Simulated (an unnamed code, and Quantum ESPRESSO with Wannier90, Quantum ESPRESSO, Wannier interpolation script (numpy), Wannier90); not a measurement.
**SnTe: Hall conductivities by two programs**

Aim: run one cell of SnTe through two programs and see how far the Hall conductivities agree.

Calculated with the unnamed code, and Quantum ESPRESSO with Wannier90; PBE, plane waves, spinors with spin–orbit coupling; Wannier interpolation.

The database entry behind the starting cell differs from later determinations by our own check (about 0.3 % short), so it need not match the best structure at ambient conditions.

## (1) The structure

It takes space group Fm-3m (No. 225, cubic). Conventional cell: a = 6.302 Å, b = 6.302 Å, c = 6.302 Å, α = 90.00°, β = 90.00°, γ = 90.00°. Sn has 6 Te at 3.15 Å nearest. Nearest to Te lie 6 Sn at 3.15 Å. Farther neighbours and most contacts between anions are not listed.

The cell is taken from the Crystallography Open Database. 

## (2) SCF on spinors, the unnamed code

Without spin–orbit coupling the spin Hall conductivity of a non-magnetic crystal vanishes, so the run uses two-component states. It also sets the energy scale for the windows of the Wannier step. A path through the zone is solved too, as a test for the model.

Input file input.yaml:

```yaml
crystal:
  lattice:
    - [0.0, 3.15085, 3.15085]
    - [3.15085, 0.0, 3.15085]
    - [3.15085, 3.15085, 0.0]
  atoms:
    - { symbol: Sn, position: [0.0, 0.0, 0.0] }
    - { symbol: Te, position: [0.5, 0.5, 0.5] }
kpoints:
  mp_grid: { grid: [6, 6, 6] }
  band_path:
    path:
      - [0.0, 0.0, 0.0]
      - [0.5, 0.0, 0.5]
      - [0.625, 0.25, 0.625]
      - [0.375, 0.375, 0.75]
      - [0.0, 0.0, 0.0]
      - [0.5, 0.5, 0.5]
    npoints: 15
scf:
  occupations: { method: fermi_dirac, width: 0.05 }
  n_extra_bands: 8
  max_iter: 120
hamiltonian:
  xc: pbe
  pseudopotentials: { kind: nc_fr }
magnetization:
  noncollinear: true
  spin_orbit: true
basis:
  ecutwfc: 870.0
output:
  write_bands: true
  eigenvalues: true
checkpoint:
  write: ck
```

Run with:

```sh
dft run input.yaml --threads 2 --pin off --max-ram 6144MiB --backend cpu --events-out ev --progress --plain --runs-dir out
```

Numbers of over 12 decimals in the logs are rounded to 6 here.

Output:

```text
Warning: basis.ecutwfc = 870 eV is below the records' recommended 1088.45545 eV, and the density's cutoff is lower with it unless basis.ecutrho_ratio is high enough to keep the records' density cutoff: compare with a run at a higher cutoff
scf.n_extra_bands = 8 over 30 filled bands (N_el = 30.0): the run solves 38 bands
Engine: dft, aarch64-unknown-linux-gnu
Pseudopotentials: kind: nc_fr
[...]
k-point 0: bands = [... 26 lower, 8.0891, 8.0891, 8.0891, 8.0891, 12.7387, 12.7387, 13.5832, 13.5832, ... 4 higher]
  k-point 1: bands = [... 26 lower, 8.1266, 8.1266, 8.6724, 8.6724, 11.8346, 11.8346, 12.4792, 12.4792, ... 4 higher]
  k-point 2: bands = [... 26 lower, 8.2751, 8.2751, 9.4082, 9.4082, 10.5909, 10.5909, 11.0991, 11.0991, ... 4 higher]
  k-point 15: bands = [... 26 lower, 5.5929, 5.5929, 8.0764, 8.0764, 12.0434, 12.0434, 13.4243, 13.4243, ... 4 higher]
[key lines of the parts left out:]
SCF converged after 7 iterations
Magnetization: |M| = 0.0000 μB,  M = (+0.0000, +0.0000, +0.0000) μB
Free energy (F): -4994.616118 eV
Fermi energy:    9.980304 eV
```

The job ended after 31 s (2 threads of Arm Neoverse V2, shared host; peak memory 0.74 GiB; 61 s of CPU time).

Read from the output:

```yaml
fermi_energy: 9.980 eV
gap_the_smaller_of_mesh_and_path: 0.258 eV
```

The run, held to time reversal, converged; its Fermi energy lies at 9.98 eV on this program's zero.

The cutoff lies under the one recommended for these potentials, to save time; total energies need not be converged at it.

## (3) The Wannier set

Hall sums need up to millions of k-points, far too many to solve directly. Wannier functions carry the Hamiltonian from a coarse mesh to any point. States in the frozen window are kept exactly on the mesh, and the wide outer window gives the s and p orbitals states to project on.

Trial orbitals: Sn 5s, Sn 5p, Te 5s and Te 5p (16 spinor functions). The windows are counted from the Fermi energy of the run before: outer to 10.4 eV above it, frozen to 0.2 eV.

input.yaml, the sections that differ from step 2:

```yaml
kpoints:
  mp_grid: { grid: [6, 6, 6] }
checkpoint:
  read: ck
  post_process_only: true
output:
  wannier:
    kmesh: [4, 4, 4]
    projections:
      - { species: Sn, l: s, shell: 5 }
      - { species: Sn, l: p, shell: 5 }
      - { species: Te, l: s, shell: 5 }
      - { species: Te, l: p, shell: 5 }
    seedname: w
    disentanglement: { window: [-2.98, 20.34], frozen_window: [-2.98, 10.15] }
# crystal, scf, hamiltonian, magnetization, basis: as in step 2
```

Output:

```text
[...]
Crystal: 2 atoms, lattice volume = 62.562 Å³
Basis set: ecut = 870 eV, 3695 PW (Γ)
Bands: 38, of which v1, the nominal top of the filled ones, is band 30 counted from 1 (29 counted from 0)
Symmetry: 48 space group operations + 48 with time reversal
[...]
k-points: 16 of 216
Projection manifold: j_resolved (fully-relativistic pseudo-atomic orbitals)
[...]
--- Band table (eV; the first three rows and the last of 16) ---
  k-point 0: bands = [... 26 lower, 8.0891, 8.0891, 8.0891, 8.0891, 12.7387, 12.7387, 13.5832, 13.5832, ... 4 higher]
  k-point 1: bands = [... 26 lower, 8.1266, 8.1266, 8.6724, 8.6724, 11.8346, 11.8346, 12.4792, 12.4792, ... 4 higher]
  k-point 2: bands = [... 26 lower, 8.2751, 8.2751, 9.4082, 9.4082, 10.5909, 10.5909, 11.0991, 11.0991, ... 4 higher]
  k-point 15: bands = [... 26 lower, 5.5929, 5.5929, 8.0764, 8.0764, 12.0434, 12.0434, 13.4243, 13.4243, ... 4 higher]
[key lines of the parts left out:]
Magnetization: |M| = 0.0000 μB,  M = (+0.0000, +0.0000, +0.0000) μB
Free energy (F): -4994.616118 eV
Fermi energy:    9.980304 eV
```

It took 51 s on 2 threads; peak memory 0.81 GiB; 1.7 min of CPU time.

The run warns that some states missed the solver's threshold; the test on the path below shows whether that reached the model.

The run wrote the overlaps, projections and energies for the next step.

## (4) Berry-phase sums

Now the model is summed over the zone. Several meshes show the convergence; the finer ones use the symmetry of the state to skip equivalent points.

A script picks the subspace from the projections, lowers the spread by a short descent, and takes spin and orbital operators from the orthonormalised projections. Pairs of states closer than 0.02 eV are damped in the spin and orbital sums (the key broadening serves the optics alone). Meshes are rounded to multiples of the Wannier mesh, and the results are averaged over the point group, which imposes its zeros and equalities. The tops of the windows are set anew from the energies on the Wannier mesh. 

Input file berry.in:

```
seed = w
model = projections
fermi_energy = 9.97923
temperature = 300
threads = 2
meshes = 28 28 28  56 56 56  88 88 88
reduce_mesh = true
outer_window = -2.98 17.94
frozen_window = -2.98 10.40
subspace_iterations = 15
spread_steps = 150
start = atomic
broadening = 0.1
bands_file = bands.tsv
path = 0 0 0  0.5 0 0.5  0.625 0.25 0.625  0.375 0.375 0.75  0 0 0  0.5 0.5 0.5
check_window = 0.55
```

Run with:

```sh
python berry.py berry.in
```

Output:

```text
Wannier interpolation of Berry-phase quantities

 bands 50, functions 16, k-points 64 (4 4 4), neighbours 8
 states in the outer window: 18 to 28; frozen: 10 to 14
 subspace: Omega_I = 25.5264 A^2 after 9 iterations; least singular value of the projections 5.19e-01; spread descent 14 steps; share on the trial orbitals 0.9989
 total spread 36.9953 A^2
   n      centre (A)                     spread (A^2)
   1    0.0000    0.0000    0.0000     1.6373
   2    0.0000    0.0000    0.0000     1.6373
   3    0.0000    0.0000    0.0000     2.8992
   4    0.0000    0.0000    0.0000     2.8992
   5    0.0000    0.0000    0.0000     2.8992
   6    0.0000    0.0000    0.0000     2.8992
[...]
sums are averaged over 96 operations of the point group (48 with time reversal)

 bands on the path within 0.55 eV of the Fermi level: miss against the run's own, r.m.s. 17.0 meV, largest 32 meV (80 levels)
 model ready after 1 s

 anomalous Hall conductivity at the Fermi level (S/cm)
   mesh            T = 0: yz          zx          xy    |  T: yz          zx          xy       seconds   points summed
   28   28   28          0.0         0.0         0.0  |         0.0         0.0         0.0       6.0     21952
   56   56   56          0.0         0.0         0.0  |         0.0         0.0         0.0       1.9      6656
   88   88   88          0.0         0.0         0.0  |         0.0         0.0         0.0       5.8     20992
 mesh 28 28 28: spin Hall z:xy x:yz y:zx     198.3     198.3     198.3; orbital     351.9     351.9     351.9; Nernst   0.000   0.000   0.000
 mesh 56 56 56: spin Hall z:xy x:yz y:zx     195.2     195.2     195.2; orbital     353.2     353.2     353.2; Nernst   0.000   0.000   0.000
 mesh 88 88 88: spin Hall z:xy x:yz y:zx     194.9     194.9     194.9; orbital     353.3     353.3     353.3; Nernst   0.000   0.000   0.000
 largest part removed by the averaging on the shifted mesh 28 28 28 (noise of model and mesh): ahc 0, shc 7, ohc 8

 at the Fermi level, T = 300 K: states below 10.000, density of states 0.014 /eV a cell
[...]
plasma energies xx yy zz (eV):    0.224    0.224    0.224
[...]
spin Hall conductivity ((hbar/e) S/cm); rows current, columns field
   x         0.0        0.0        0.0
             0.0        0.0      194.9
             0.0     -194.9        0.0
   y         0.0        0.0     -194.9
             0.0        0.0        0.0
           194.9        0.0        0.0
   z         0.0      194.9        0.0
          -194.9        0.0        0.0
             0.0        0.0        0.0
 orbital (atom-centred) Hall conductivity ((hbar/e) S/cm); rows current, columns field
   x         0.0        0.0        0.0
             0.0        0.0      353.3
             0.0     -353.3        0.0
   y         0.0        0.0     -353.3
             0.0        0.0        0.0
           353.3        0.0        0.0
   z         0.0      353.3        0.0
          -353.3        0.0        0.0
             0.0        0.0        0.0
[...]
done after 15 s
```

Run time: 15 s. Hardware: 2 threads; peak memory 0.15 GiB; 28 s of CPU time.

The model follows the run's bands within 0.55 eV of the Fermi energy to 17 meV r.m.s. and 32 meV at worst, inside the 50 and 400 meV that were set as limits.

On the meshes from coarse to fine the spin Hall component z:xy at 300 K reads 198, 195 and 195 (hbar/e) S/cm. The last step changes it by under 1 %, so at the Fermi energy the sum has settled for this model.

T = 300 K, mesh [88, 88, 88]; the frozen window ends at +0.4 eV, and values beyond are untested. The spin Hall conductivity, z:xy = x:yz = y:zx by shift of the Fermi energy, zero at the neutral filling:

shift of the Fermi energy (eV), spin Hall conductivity, z:xy = x:yz = y:zx ((hbar/e) S/cm) and a bar:
```
    -1.50        146 ####
    -1.40        141 ####
    -1.35        139 ####
    -1.25        134 ####
    -1.20        132 ####
    -1.10        129 ###
    -1.00        131 ####
    -0.95        134 ####
    -0.85        137 ####
    -0.75        140 ####
    -0.70        143 ####
    -0.60        150 ####
    -0.55        152 #####
    -0.45        153 #####
    -0.35        139 ####
    -0.30        131 ####
    -0.20        153 #####
    -0.10        192 ######
    -0.05        196 ######
     0.00        195 ######
     0.05        188 ######
     0.10        182 ######
     0.20        239 ########
     0.30        348 #############
     0.35        416 ################
     0.45        573 #######################
     0.55        704 #############################
     0.60        730 ##############################
     0.70        707 #############################
     0.75        672 ###########################
     0.85        545 ######################
     0.95        397 ###############
     1.00        340 #############
     1.10        253 #########
     1.20        184 ######
     1.25        156 #####
     1.35        106 ##
     1.40         86 ##
     1.50         50
```

## (5) The state with spin–orbit coupling, Quantum ESPRESSO

The second program starts from the same cell.

Input file scf.in:

```
&control
  calculation = 'scf', prefix = 'w', outdir = './tmp', pseudo_dir = './pseudo'
/
&system
  ibrav = 0, nat = 2, ntyp = 2
  ecutwfc = 68
  occupations = 'smearing', smearing = 'fd', degauss = 0.003675
  nbnd = 39
  noncolin = .true., lspinorb = .true.
/
&electrons
  conv_thr = 1e-09, mixing_beta = 0.4, mixing_mode = 'plain', electron_maxstep = 100
/
CELL_PARAMETERS angstrom
 0.00000000 3.15085000 3.15085000
 3.15085000 0.00000000 3.15085000
 3.15085000 3.15085000 0.00000000
ATOMIC_SPECIES
 Sn 1.0 Sn.upf
 Te 1.0 Te.upf
ATOMIC_POSITIONS crystal
 Sn 0.00000000 0.00000000 0.00000000
 Te 0.50000000 0.50000000 0.50000000
K_POINTS automatic
 6 6 6 0 0 0
```

Run with:

```sh
OMP_NUM_THREADS=1 mpirun -n 2 pw.x -nk 2 -in scf.in > scf.out
```

Output:

```text
[excerpt: banner, timings and solver notes left out]
Program PWSCF v.7.5 starts
     bravais-lattice index     =            0
     lattice parameter (alat)  =       8.4206  a.u.
     unit-cell volume          =     422.1918 (a.u.)^3
     number of atoms/cell      =            2
     number of atomic types    =            2
     number of electrons       =        30.00
     number of Kohn-Sham states=           39
[...]
Called by electrons:
     Called by c_bands:
     Called by *egterg:
     Called by h_psi:
     General routines
     Parallel routines
=------------------------------------------------------------------------------=
   JOB DONE.
=------------------------------------------------------------------------------=
=------------------------------------------------------------------------------=
   JOB DONE.
=------------------------------------------------------------------------------=
[key lines of the parts left out:]
!    total energy              =    -367.20031483 Ry
the Fermi energy is     9.9839 ev
convergence has been achieved in   9 iterations
```

This step gave:

| Item | Value |
| --- | --- |
| Fermi energy | 9.984 eV |

The run, held to time reversal, converged; its Fermi energy lies at 9.98 eV on this program's zero.

## (6) States on the Wannier mesh

This interface needs every point of a uniform mesh, without symmetry, and many empty states for the outer window.

Input file nscf.in:

```
&control
  calculation = 'nscf', prefix = 'w', outdir = './tmp', pseudo_dir = './pseudo', verbosity = 'low'
/
&system
  ibrav = 0, nat = 2, ntyp = 2
  ecutwfc = 68
  occupations = 'smearing', smearing = 'fd', degauss = 0.003675
  nbnd = 46
  noncolin = .true., lspinorb = .true.
  nosym = .true., noinv = .true.
/
&electrons
  conv_thr = 1e-09, mixing_beta = 0.4, mixing_mode = 'plain', electron_maxstep = 100, diago_full_acc = .true.
/
CELL_PARAMETERS angstrom
 0.00000000 3.15085000 3.15085000
 3.15085000 0.00000000 3.15085000
 3.15085000 3.15085000 0.00000000
ATOMIC_SPECIES
 Sn 1.0 Sn.upf
 Te 1.0 Te.upf
ATOMIC_POSITIONS crystal
 Sn 0.00000000 0.00000000 0.00000000
 Te 0.50000000 0.50000000 0.50000000
K_POINTS crystal
64
 0.0000000000 0.0000000000 0.0000000000 0.01562500
 0.0000000000 0.0000000000 0.2500000000 0.01562500
 0.0000000000 0.0000000000 0.5000000000 0.01562500
 ... (the rest of the uniform mesh)
```

Run with:

```sh
OMP_NUM_THREADS=1 mpirun -n 2 pw.x -nk 2 -in nscf.in > nscf.out
```

Output:

```text
[excerpt: banner, timings and solver notes left out]
[banner, memory and clock lines left out]
     bravais-lattice index     =            0
     lattice parameter (alat)  =       8.4206  a.u.
     unit-cell volume          =     422.1918 (a.u.)^3
     number of atoms/cell      =            2
     number of atomic types    =            2
     number of electrons       =        30.00
     number of Kohn-Sham states=           46
     kinetic-energy cutoff     =      68.0000  Ry
     charge density cutoff     =     272.0000  Ry
[...]
-26.4975 -26.4975 -12.5466 -12.5466 -12.5447 -12.5447 -11.5115 -11.5115
   -11.5076 -11.5076 -11.5042 -11.5042  -2.3288  -2.3288   3.2952   3.2952
     7.5756   7.5756   8.1884   8.1884   9.0787   9.0787  11.1734  11.1734
    11.7361  11.7361  11.7720  11.7720  15.1410  15.1410  15.9868  15.9868
    15.9902  15.9902  19.8059  19.8059  20.0142  20.0142
     the Fermi energy is     9.9829 ev
     (compare with:     9.9839 eV, computed in scf)
     XML data file, pseudopotentials, collected wavefunctions
```

## (7) Overlaps, projections and spin matrices

Overlaps between neighbouring points give spreads and the position operator; the spin matrices serve the spin current.

Input file pw2wan.in:

```
&inputpp
  outdir = './tmp', prefix = 'w', seedname = 'w'
  write_mmn = .true., write_amn = .true., write_spn = .true., spn_formatted = .true.
/
```

Run with:

```sh
OMP_NUM_THREADS=1 mpirun -n 2 pw2wannier90.x -in pw2wan.in > pw2wannier90.out
```

Output:

```text
[excerpt: banner, timings and solver notes left out]
[banner, memory and clock lines left out]
     Reading nscf_save data
     ./tmp/w.save/
     IMPORTANT: XC functional enforced from input :
     Exchange-correlation= PBE
                           (   1   4   3   4   0   0   0)
     Any further DFT definition will be discarded
     Please, verify this is what you really want
     Reading collected, re-writing distributed wavefunctions
      Spin CASE ( non-collinear )
  Wannier mode is: standalone
  -----------------
  *** Reading nnkp
  -----------------
[...]
0.000000    0.000000    0.000000  1  1  1    1.000000
[... cut ...]
  *** Compute  A projections
  Number of local k points =       64
  AMN calculated
  ---------------
  *** Compute  M
  ---------------
  Number of local k points =       64
  MMN calculated
  ------------------
  *** Compute  Spin
  ------------------
  Number of local k points =       64
  SPIN calculated
  *** Orbital terms are not computed
  *** SHC terms are not computed
  ----------------
  *** Write bands
  ----------------
  *** Plot info is not printed
  *** Parity info is not printed
  ------------
  *** Stop pp
  ------------
     Internal routines:
     Internal routines:
```

## (8) Wannier90

The subspace is chosen for smoothness across the zone with the frozen states kept; with no localisation steps the functions are the projections of the trial orbitals on that subspace.

Input file w.win:

```
num_wann = 16
num_bands = 26
exclude_bands = 1-20
dis_win_max = 16.84
dis_froz_max = 10.4
dis_num_iter = 40
dis_conv_tol = 1e-7
dis_mix_ratio = 0.8
num_iter = 0
conv_tol = 1e-6
conv_window = 4
num_print_cycles = 50
guiding_centres = true
spinors = true
spn_formatted = true
write_u_matrices = true
begin projections
f=0.000000,0.000000,0.000000:s;p
f=0.500000,0.500000,0.500000:s;p
end projections
begin unit_cell_cart
ang
 0.00000000 3.15085000 3.15085000
 3.15085000 0.00000000 3.15085000
 3.15085000 3.15085000 0.00000000
end unit_cell_cart
begin atoms_frac
Sn 0.00000000 0.00000000 0.00000000
Te 0.50000000 0.50000000 0.50000000
end atoms_frac
mp_grid = 4 4 4
begin kpoints
 0.0000000000 0.0000000000 0.0000000000
 0.0000000000 0.0000000000 0.2500000000
 0.0000000000 0.0000000000 0.5000000000
 ... (the rest of the uniform mesh)
end kpoints
```

Run with:

```sh
OMP_NUM_THREADS=1 mpirun -n 2 wannier90.x w > wannier90.out
```

Output:

```text
[excerpt: banners, tables of k-points and intermediate centres left out]
                                    SYSTEM
                                    ------
                              Lattice Vectors (Ang)
                    a_1     0.000000   3.150850   3.150850
                    a_2     3.150850   0.000000   3.150850
                    a_3     3.150850   3.150850   0.000000
                   Unit Cell Volume:      62.56237  (Ang^3)
                        Reciprocal-Space Vectors (Ang^-1)
                    b_1    -0.997062   0.997062   0.997062
[...]
 All done: wannier90 exiting
```

Numbers from this step:

| Item | Value |
| --- | --- |
| gauge-invariant spread | 25.59 Å² |
| diagonal spread | 4.44e-4 Å² |
| off-diagonal spread | 11.79 Å² |
| total spread | 37.38 Å² |

Interpolated by postw90 (geninterp) along a path through the zone, the model misses the run's bands near the Fermi energy by 14 meV r.m.s. (33 meV at most).

(Part 1 of 2 ends here.)

[Logs and program files are shortened in this print: banners, set-up blocks, solver, clock and traceback lines can be left out without a mark of their own.]

[Logs are printed without paths, hosts, clocks, repeated set-up lines and the standing remarks that a program may print on its own settings, such as how far it seeks lower states.]

[Hosts, paths, dates, database ids (printed as entryN), source tags and the programs' standing remarks are cut or masked in the printed files.]

[Where a cell is said to come from a database of computed structures, the database is the Materials Project.]

[Lattice constants of own cells that a recipe calls measured were typed without a cited source.]
